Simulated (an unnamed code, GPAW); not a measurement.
## Optical response of a layer of HfS2 (model structure)

Aim: how much light one layer of HfS2 (model structure) absorbs, and at which energies. The structure is a model built here, which may or may not match a known phase. The cell is first relaxed with the unnamed code.

Program: GPAW 26.7.0. Level of theory: DFT, RPBE, plane-wave PAW (GPAW data sets), scalar-relativistic, RPA, optical limit. Results are calculated unless marked as measured.

Report form: the programs' logs are mostly left out.

## (1) Set-up

The cell holds 3 atoms: 1 Hf and 2 S. Cell: a = 3.551 Å, b = 3.551 Å, c = 29.611 Å, α = 90.0°, β = 90.0°, γ = 120.0°. All Ti replaced by Hf in a single layer of TiS2. Vacuum lies along c. The height across the vacuum is the one that the program set for its solve, not the one typed.

## (2) Relaxation

Spectra hang on bond lengths, so the cell is first brought to its minimum.

This step: DFT, RPBE, plane-wave PAW, default files, scalar-relativistic, relaxation (unnamed code).

input.yaml

```yaml
crystal:
  lattice:
    - [3.55073497, 0.0, 0.0]
    - [-1.77536749, 3.07502668, 0.0]
    - [0.0, 0.0, 18.80316428]
  atoms:
    - { symbol: Hf, position: [0.0, 0.0, 0.50009571] }
    - { symbol: S, position: [0.66666667, 0.33333333, 0.57725939] }
    - { symbol: S, position: [0.33333333, 0.66666667, 0.42274061] }
  periodic: [true, true, false]
kpoints:
  mp_grid: { grid: [7, 7, 1] }
scf:
  occupations: { method: fermi_dirac, width: 0.05 }
hamiltonian:
  xc: rpbe
output:
  forces: true
  stress: true
relax:
  f_tol: 0.02
  max_steps: 50
  cell: {}
```

The run is started by

```console
dft run input.yaml --threads 1 --pin off --max-ram 4096MiB --backend cpu --events-out ev --progress --plain --runs-dir out
```

The job ended after 28 s (1 thread of Arm Neoverse V1, shared host; peak memory 0.44 GiB).

With the open boundary the program solves in a cell lengthened to 29.6 Å along the normal; volumes below are of that cell.

Relaxation path:

```csv
step,energy less that of the first step (eV),largest force component (eV/Å),volume (Å³)
1,0.0000,0.7263,323.31
2,-0.1309,0.3171,347.15
3,-0.1351,0.1579,353.49
4,-0.1401,0.0126,349.25
5*,-0.1410,0.0121,349.25
```

Relaxation steps marked * repeat the geometry before them on a plane-wave basis chosen anew for their cell, so energy and pressure can jump there.

The run keeps the 6 symmetry operations that it works with, so distortions that break them were not tested.

| cell as run | before | after | change |
| --- | --- | --- | --- |
| a (Å) | 3.551 | 3.690 | +3.9 % |
| b (Å) | 3.551 | 3.690 | +3.9 % |

Final coordinates:

```xyz
3
Lattice="3.6904 0.0000 0.0000 -1.8452 3.1960 0.0000 0.0000 0.0000 29.6109" Properties=species:S:1:pos:R:3
Hf    0.0000    0.0000    9.4022
S     1.8452    1.0653   10.8474
S     0.0000    2.1307    7.9570
```

The relaxation ends with a largest force component of 0.012 eV/Å.

## (3) Ground state

First the ground state: is it a metal or has it a gap?

This step: DFT, RPBE, plane-wave PAW (GPAW data sets), scalar-relativistic, ground state (GPAW 26.7.0).

The cell differs from the one that the last finished run ended in (c 29.611 → 18.803 Å).

gs.py

```python
from ase import Atoms
from ase.dft.bandgap import bandgap
from gpaw import GPAW, PW, FermiDirac

atoms = Atoms(['Hf', 'S', 'S'],
              cell=[[3.69042440, 0.00000000, 0.00000000],
                    [-1.84521220, 3.19600128, 0.00000000],
                    [0.00000000, 0.00000000, 18.80316428]],
              scaled_positions=[[0.00000000, 1.00000000, 0.49999979],
                                [0.66666667, 0.33333333, 0.57685821],
                                [0.33333333, 0.66666667, 0.42314179]],
              pbc=[True, True, False])
atoms.calc = GPAW(mode=PW(400), xc='RPBE', kpts={'size': (7, 7, 1), 'gamma': True},
                  occupations=FermiDirac(0.05), maxiter=150, txt='gs.txt')
print('energy (eV)', atoms.get_potential_energy())
print('Fermi level (eV)', atoms.calc.get_fermi_level())
print('valence electrons', atoms.calc.get_number_of_electrons())
print('gap (eV)', bandgap(atoms.calc, output=None)[0])
print('direct gap (eV)', bandgap(atoms.calc, direct=True, output=None)[0])
atoms.calc.write('gs.gpw')
```

The run is started by

```console
OMP_NUM_THREADS=1 python gs.py
```

This step gave:

| Property | Result |
| --- | --- |
| energy | -19.49 eV |
| Fermi energy | -2.186 eV |
| gap on the k-mesh | 1.492 eV |
| direct gap on the mesh | 2.151 eV |
| electrons | 24 |

There is a gap, 1.49 eV on this mesh (points off the mesh can give less), so no carriers' term is needed.

## (4) Bands for the response

The response needs many more empty bands than the density does.

This step: DFT, RPBE, plane-wave PAW (GPAW data sets), scalar-relativistic, bands at fixed density (GPAW 26.7.0).

nscf.py

```python
from ase.dft.bandgap import bandgap
from gpaw import GPAW, FermiDirac

calc = GPAW('gs.gpw').fixed_density(kpts={'size': (18, 18, 1), 'gamma': True}, nbands=55, convergence={'bands': 49},
                                    occupations=FermiDirac(0.001), txt='nscf.txt')
print('gap (eV)', bandgap(calc, output=None)[0])
print('direct gap (eV)', bandgap(calc, direct=True, output=None)[0])
print('top band over the Fermi level (eV)', min(calc.get_eigenvalues(kpt=k)[48] for k in range(len(calc.get_ibz_k_points()))) - calc.get_fermi_level())
calc.write('full.gpw', mode='all')
```

The run is started by

```console
OMP_NUM_THREADS=1 python nscf.py
```

This step gave:

```
gap on the k-mesh : 1.462 eV
```

## (5) Dielectric function, RPA

Local fields let the induced charge screen the field inside the cell, which as a rule lowers ε, most along directions where the density is uneven.

This step: DFT, RPBE, plane-wave PAW (GPAW data sets), scalar-relativistic, RPA, optical limit (GPAW 26.7.0).

df.py

```python
from gpaw.response.df import DielectricFunction

df = DielectricFunction('full.gpw', frequencies={'type': 'nonlinear', 'domega0': 0.03, 'omega2': 8},
                        ecut=30,
                        eta=0.2,
                        nbands=49,
                        truncation='2D',
                        txt='df.txt')
for direction in ['x', 'z']:
    df.get_polarizability(xc='RPA', direction=direction, filename=f'df_{direction}.csv')
```

The run is started by

```console
OMP_NUM_THREADS=1 python df.py
```

This step gave:

```
static polarisability along x : 3.361 Å
strongest absorbance peak     : 6.146 eV
peak absorbance               : 12.88 %
```

Some rows of df_x.csv (energy; Re and Im without local fields; Re and Im with them):

```text
0.000000, 3.809856, 0.000000, 3.360944, 0.000000
0.460735, 3.874933, 0.059309, 3.415880, 0.049996
0.943989, 4.108371, 0.146642, 3.612297, 0.122926
1.451455, 4.660543, 0.341243, 4.073047, 0.282244
1.984998, 6.082063, 1.254347, 5.242773, 1.001684
2.546682, 5.352120, 6.466473, 5.044139, 5.246257
3.138794, -0.043545, 3.346480, 0.040943, 3.127365
3.763875, 0.951841, 1.616278, 0.855362, 1.487519
4.424758, 2.149386, 1.842392, 1.917587, 1.631906
5.124608, 2.863792, 3.276453, 2.594113, 2.789382
5.866977, 1.133813, 3.946006, 1.259878, 3.404648
6.655862, -0.311093, 3.380133, -0.133858, 3.200020
7.495775, -0.841958, 2.175175, -0.825470, 2.140358
8.391833, -0.559901, 1.825774, -0.652930, 1.701251
9.349861, -0.647674, 1.726893, -0.754227, 1.475497
10.376517, -1.044969, 1.302941, -1.033408, 1.038765
11.479449, -0.646103, 0.931575, -0.633568, 0.569604
12.667487, -0.650440, 0.920791, -0.424184, 0.621420
13.950874, -0.894576, 0.779804, -0.448530, 0.682173
15.341572, -0.823729, 0.496874, -0.487010, 0.588498
16.853625, -0.671571, 0.266010, -0.444344, 0.345799
```

Values under the direct gap are tails of Lorentzian lines. The absorbance of the free sheet, E ∥ x by photon energy; read off at these points:

photon energy (eV), absorbance of the free sheet, E ∥ x (%) and a bar:
```
     0.00        0.0 
     0.50        0.0 
     1.00        0.1 
     1.50        0.3 #
     2.00        1.3 ###
     2.50        7.1 #################
     2.82        9.8 #######################
     3.00        7.8 ##################
     3.50        4.8 ###########
     4.00        3.5 ########
     4.50        4.7 ###########
     5.00        6.7 ################
     5.50       10.6 #########################
     6.00       12.3 #############################
     6.12       12.9 ##############################
     6.50       12.0 ############################
     7.00       12.0 ############################
     7.50        9.2 ######################
     8.00        9.0 #####################
     8.50        8.4 ####################
     9.00        8.7 ####################
     9.50        8.4 ####################
    10.00        7.6 ##################
    10.50        5.9 ##############
    11.00        4.8 ###########
    11.50        4.0 #########
    12.00        4.4 ##########
    12.50        4.9 ############
    13.00        5.1 ############
    13.34        5.7 #############
    13.50        5.6 #############
    14.00        5.7 #############
    14.50        5.3 ############
    15.00        5.4 ############
    15.50        5.2 ############
    16.00        4.8 ###########
    16.50        3.9 #########
    17.00        3.6 ########
```

The Im polarisability per area has structure finer than the step of the table below, so its rows give means over 0.5 eV, whole bins alone (the curve runs from 0 to 17.4 eV). Peaks (eV: height): E ∥ x 2.78: 6.09, 6.12: 3.81; E ∥ z 12.10: 0.254.

Values under the direct gap are tails of Lorentzian lines. Im polarisability per area against photon energy; means over each step:

```csv
photon energy (eV),E ∥ x (Å),E ∥ z (Å)
0.5,0.0557,2.8e-4
1.0,0.138,5.8e-4
1.5,0.325,9.2e-4
2.0,1.20,0.00141
2.5,4.59,0.00265
3.0,4.47,0.00435
3.5,2.17,0.00682
4.0,1.44,0.0118
4.5,1.67,0.0120
5.0,2.35,0.0116
5.5,3.36,0.0185
6.0,3.61,0.0377
6.5,3.35,0.0543
7.0,3.00,0.0462
7.5,2.21,0.0426
8.0,1.92,0.0491
8.5,1.73,0.0658
9.0,1.65,0.0643
9.5,1.51,0.0709
10.0,1.30,0.0855
10.5,0.949,0.129
11.0,0.723,0.143
11.5,0.584,0.187
12.0,0.609,0.243
12.5,0.646,0.207
13.0,0.658,0.207
13.5,0.697,0.211
14.0,0.671,0.186
14.5,0.604,0.193
15.0,0.590,0.267
15.5,0.560,0.292
16.0,0.487,0.311
16.5,0.391,0.364
17.0,0.348,0.401
```

Re polarisability per area against photon energy:

```csv
photon energy (eV),E ∥ x (Å),E ∥ z (Å)
0,3.36,0.333
1,3.65,0.334
2,5.29,0.339
3,-0.0434,0.347
4,1.39,0.356
5,2.62,0.369
6,1.08,0.399
7,-0.611,0.378
8,-0.761,0.408
9,-0.773,0.420
10,-0.979,0.467
11,-0.840,0.474
12,-0.453,0.452
13,-0.352,0.430
14,-0.455,0.427
15,-0.434,0.519
16,-0.528,0.519
17,-0.414,0.485
```

## (6) What came out

* static polarisability along x: 3.36 Å
* strongest absorbance peak: 6.15 eV
* peak absorbance: 12.9 %

At this level (RPBE, RPA) the HfS2 sheet has a static in-plane polarisability of 3.36 Å and absorbs 3.3 % of green light at normal incidence. In the base run the highest peak of the absorbance is 12.9 % of normally incident light, at 6.15 eV (E ∥ x, up to 17 eV). On the mesh the gap is 1.46 eV and the least direct gap 2.15 eV, so on this mesh the band edges lie at different points. Excitons and phonon-assisted transitions are missing; RPBE gaps are as a rule too small, which pulls the onset down and the polarisability up. Spin-orbit coupling is left out although heavy atoms are present. The sum runs over mesh points, so small or evenly spaced maxima can still be ripples of the mesh. The curves end at 17 eV, about where the summed bands run out. GPAW gives the polarisability directly, with the Coulomb interaction cut off across the sheet. In this version of GPAW the matrix elements of the optical limit are incomplete, which can lower ε − 1 by up to a tenth where first-row anions or d states rule, and shift it by more in d metals. Besides steps told in other documents, this task had 1 run with a known fault of program or setting; those not told in a step above aren't shown.

[Machine, clock and banner lines and Python warnings are left out of the logs.]

[Logs are printed without paths, hosts, clocks, repeated set-up lines and the standing remarks that a program may print on its own settings, such as how far it seeks lower states.]

[Hosts, paths, dates, database ids (printed as entryN), source tags and the programs' standing remarks are cut or masked in the printed files.]
